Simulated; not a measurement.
# Magnetic state of YCr2Si2 from several starts

Aim: find out whether YCr2Si2 carries moments, and which collinear order costs least.

Method: PBEsol; plane-wave spin-polarised DFT, collinear, PAW, self-consistent single point; PAW set soft_1.

Most raw output is cut from this account.

### 1. Set-up

Symmetry: I4/mmm, No. 139, tetragonal system. The conventional cell has a = 3.854 Å, b = 3.854 Å, c = 10.706 Å, α = 90.00°, β = 90.00°, γ = 90.00°. Nearest to Y lie 8 Si at 2.99 Å and 8 Cr at 3.30 Å. Cr has 4 Si at 2.40 Å and 4 Cr at 2.73 Å and 4 Y at 3.30 Å nearest. Nearest to Si lie 4 Cr at 2.40 Å and 1 Si at 2.48 Å and 4 Y at 2.99 Å. Farther neighbours are not listed.

### 2. Order 1, typed as ferro ++

The first start has every moment pointing the same way.

File input.yaml:

```yaml
crystal:
  lattice:
    - [-1.927033, 1.927033, 5.353044]
    - [1.927033, -1.927033, 5.353044]
    - [1.927033, 1.927033, -5.353044]
  atoms:
    - { symbol: "Y", position: [0.0, 0.0, 0.0] }
    - { symbol: Cr, position: [0.75, 0.25, 0.5], spin: 2.5 }
    - { symbol: Cr, position: [0.25, 0.75, 0.5], spin: 2.5 }
    - { symbol: Si, position: [0.615627, 0.615627, 0.0] }
    - { symbol: Si, position: [0.384373, 0.384373, 0.0] }
magnetization:
  spin_polarized: true
kpoints:
  mp_grid: { grid: [14, 14, 14] }
hamiltonian:
  xc: pbesol
  pseudopotentials: { kind: paw, paw: { folder: soft_1 }, xc_functional: pbe }
scf:
  occupations: { method: fermi_dirac, width: 0.1 }
  lower_state_search: "off"
checkpoint:
  write: ground.run
  compress: false
  write_wavefunctions: false
  write_every: 100000
```

The run is started by

```sh
dft run input.yaml --threads 4 --pin off --max-ram 8192MiB --backend cpu --events-out ev --progress --plain --runs-dir out
```

The job ended after 25 s (4 threads of Arm Neoverse V2, shared host; peak memory 0.98 GiB).

Site moment by atom:

| atom | site moment (μB) |
| --- | --- |
| Y1 | -0.020 |
| Cr2 | 0.558 |
| Cr3 | 0.558 |
| Si4 | -0.013 |
| Si5 | -0.013 |

The run ends ferromagnetic, with moments up to 0.558 μB.

### 3. Start 2: antiferro +−

Now an order with opposed moments, at the same cutoff and smearing.

input.yaml: that of step 2 with these lines changed.

```diff
@@ -8,3 +8,3 @@
     - { symbol: Cr, position: [0.75, 0.25, 0.5], spin: 2.5 }
-    - { symbol: Cr, position: [0.25, 0.75, 0.5], spin: 2.5 }
+    - { symbol: Cr, position: [0.25, 0.75, 0.5], spin: -2.5 }
     - { symbol: Si, position: [0.615627, 0.615627, 0.0] }
```

Run time: 40 s. Hardware: 4 threads; peak memory 1.1 GiB; 2.6 min of CPU time.

Site moment by atom:

| atom | site moment (μB) |
| --- | --- |
| Y1 | 0.00 |
| Cr2 | 1.68 |
| Cr3 | -1.68 |
| Si4 | 0.00 |
| Si5 | 0.00 |

The run ends antiferromagnetic, with moments up to 1.68 μB, 40.3 meV an atom below the first run in free energy.

### 4. Order 3, typed as antiferro q=(1/2,1/2,1/2) +−−+

Wavevectors q are in fractions of the reciprocal vectors of the first cell as typed.

The cell is doubled to 10 atoms to hold this order.

input.yaml, the sections that differ from step 3:

```yaml
crystal:
  lattice:
    - [-3.854066, 3.854066, 10.706088]
    - [0.0, 0.0, 10.706088]
    - [0.0, 3.854066, 0.0]
  atoms:
    - { symbol: "Y", position: [0.0, 0.0, 0.0] }
    - { symbol: "Y", position: [0.5, 0.0, 0.0] }
    - { symbol: Cr, position: [0.0, 0.25, 0.5], spin: 2.5 }
    - { symbol: Cr, position: [0.5, 0.25, 0.5], spin: -2.5 }
    - { symbol: Cr, position: [0.5, 0.75, 0.5], spin: -2.5 }
    - { symbol: Cr, position: [0.0, 0.75, 0.5], spin: 2.5 }
    - { symbol: Si, position: [0.0, 0.615627, 0.0] }
    - { symbol: Si, position: [0.5, 0.615627, 0.0] }
    - { symbol: Si, position: [0.0, 0.384373, 0.0] }
    - { symbol: Si, position: [0.5, 0.384373, 0.0] }
kpoints:
  mp_grid: { grid: [7, 14, 14] }
# magnetization, hamiltonian, scf, checkpoint: as in step 3
```

Elapsed: 85 s, on 4 threads; peak memory 1.9 GiB; 5.5 min of CPU time.

Site moment by atom:

| atom | site moment (μB) |
| --- | --- |
| Y1 | 0.00 |
| Y2 | 0.00 |
| Cr3 | 1.21 |
| Cr4 | -1.21 |
| Cr5 | -1.21 |
| Cr6 | 1.21 |
| Si7 | 0.00 |
| Si8 | 0.00 |
| Si9 | 0.00 |
| Si10 | 0.00 |

The run ends antiferromagnetic, with moments up to 1.21 μB, 15.4 meV an atom below the first run in free energy.

### 5. Order 4, typed as antiferro q=(0,1/2,0) +−+−

The density is converged from the given moments; the state reached depends on that start.

This order needs a doubled cell of 10 atoms.

This run holds the same structure in another cell (a 12.014 → 6.007 Å, b 10.706 → 12.014 Å, c 3.854 → 6.007 Å, α 90.0 → 142.6°, β 71.3 → 142.6°, γ 27.0 → 54.0°).

input.yaml, the sections that differ from step 4:

```yaml
crystal:
  lattice:
    - [-1.927033, 1.927033, 5.353044]
    - [3.854066, -3.854066, 10.706088]
    - [1.927033, 1.927033, -5.353044]
  atoms:
    - { symbol: "Y", position: [0.0, 0.0, 0.0] }
    - { symbol: "Y", position: [0.0, 0.5, 0.0] }
    - { symbol: Cr, position: [0.75, 0.125, 0.5], spin: 2.5 }
    - { symbol: Cr, position: [0.75, 0.625, 0.5], spin: -2.5 }
    - { symbol: Cr, position: [0.25, 0.375, 0.5], spin: 2.5 }
    - { symbol: Cr, position: [0.25, 0.875, 0.5], spin: -2.5 }
    - { symbol: Si, position: [0.615627, 0.3078135, 0.0] }
    - { symbol: Si, position: [0.615627, 0.8078135, 0.0] }
    - { symbol: Si, position: [0.384373, 0.1921865, 0.0] }
    - { symbol: Si, position: [0.384373, 0.6921865, 0.0] }
kpoints:
  mp_grid: { grid: [14, 7, 14] }
# magnetization, hamiltonian, scf, checkpoint: as in step 4
```

Wall time 2 min (4 threads); peak memory 3.6 GiB; 7.7 min of CPU time.

The run ends antiferromagnetic, with moments up to 0.610 μB, 2.44 meV an atom above the first run in free energy.

### 6. Run 5 (antiferro q=(0,0,1/2) +−−+)

A self-consistent run from these starting moments shows which magnetic state they lead to.

This order needs a doubled cell of 10 atoms.

This run holds the same structure in another cell (b 12.014 → 6.007 Å, c 6.007 → 12.014 Å).

input.yaml, the sections that differ from step 5:

```yaml
crystal:
  lattice:
    - [-1.927033, 1.927033, 5.353044]
    - [1.927033, -1.927033, 5.353044]
    - [3.854066, 3.854066, -10.706088]
  atoms:
    - { symbol: "Y", position: [0.0, 0.0, 0.0] }
    - { symbol: "Y", position: [0.0, 0.0, 0.5] }
    - { symbol: Cr, position: [0.75, 0.25, 0.25], spin: 2.5 }
    - { symbol: Cr, position: [0.75, 0.25, 0.75], spin: -2.5 }
    - { symbol: Cr, position: [0.25, 0.75, 0.25], spin: -2.5 }
    - { symbol: Cr, position: [0.25, 0.75, 0.75], spin: 2.5 }
    - { symbol: Si, position: [0.615627, 0.615627, 0.0] }
    - { symbol: Si, position: [0.615627, 0.615627, 0.5] }
    - { symbol: Si, position: [0.384373, 0.384373, 0.0] }
    - { symbol: Si, position: [0.384373, 0.384373, 0.5] }
kpoints:
  mp_grid: { grid: [14, 14, 7] }
# magnetization, hamiltonian, scf, checkpoint: as in step 5
```

Wall time 71 s (4 threads); peak memory 2.4 GiB.

The run ends non-magnetic by the rule used here (no moment over 0.15 μB; the largest is 0.000), 5.25 meV an atom above the first run in free energy.

### 7. Energies of the orders

Lowest of the starts tried; no proof of the ground state; «order kept» is no where a typed moment turned over or fell under 0.15 μB. Ranking, by row:

| typed order | final state | order kept | energy over the lowest (meV an atom) | energy (meV a magnetic atom) | largest moment (μB) | net moment (μB a cell) | atoms |
| --- | --- | --- | --- | --- | --- | --- | --- |
| antiferro +- | antiferromagnetic | yes | 0 | 0 | 1.679 | 0 | 5 |
| antiferro q=(1/2,1/2,1/2) +--+ | antiferromagnetic | yes | 24.85 | 62.12 | 1.213 | 0 | 10 |
| ferro ++ | ferromagnetic | yes | 40.25 | 100.6 | 0.558 | 1.163 | 5 |
| antiferro q=(0,1/2,0) +-+- | antiferromagnetic | yes | 42.69 | 106.7 | 0.61 | 0 | 10 |
| antiferro q=(0,0,1/2) +--+ | non-magnetic | no | 45.51 | 113.8 | 0 | 0 | 10 |

### 8. Results

| Property | Result |
| --- | --- |
| lowest state found | antiferromagnetic (typed antiferro +−) |
| largest site moment in that state | 1.68 μB |
| net moment a cell in that state | 0 μB |
| next state | antiferromagnetic, 62.1 meV a magnetic atom higher |

In words: Of the runs that finished, the antiferromagnetic state from the start «antiferro +−» lies lowest, with moments up to 1.68 μB, 62 meV a magnetic atom below the next, another antiferromagnetic state. 1 of 5 starts lost or turned typed moments, so their energies belong to the state reached, not the one typed. These are free energies at a smearing of 0.1 eV; extrapolated to zero width the step to the next state is 76.1 meV a magnetic atom.

**Limits.** Only free energies at a smearing of 0.1 eV are compared; with states at the Fermi level the differences shift at zero width. Only 5 distinct end states were reached, which is no proof of the ground state: further patterns and wavevectors are not in the ranking. The cell is a computed entry of a database, at its computed volume; whether it is the phase that this substance takes at low temperature was not checked, so the results belong to this structure alone. The program's own search for lower states was off in the run that this rests on.

[Logs and program files are shortened in this print: banners, set-up blocks, solver, clock and traceback lines can be left out without a mark of their own.]

[Logs are printed without paths, hosts, clocks, repeated set-up lines and the standing remarks that a program may print on its own settings, such as how far it seeks lower states.]

[Hosts, paths, dates, database ids (printed as entryN), source tags and the programs' standing remarks are cut or masked in the printed files.]

[Where a cell is said to come from a database of computed structures, the database is the Materials Project.]
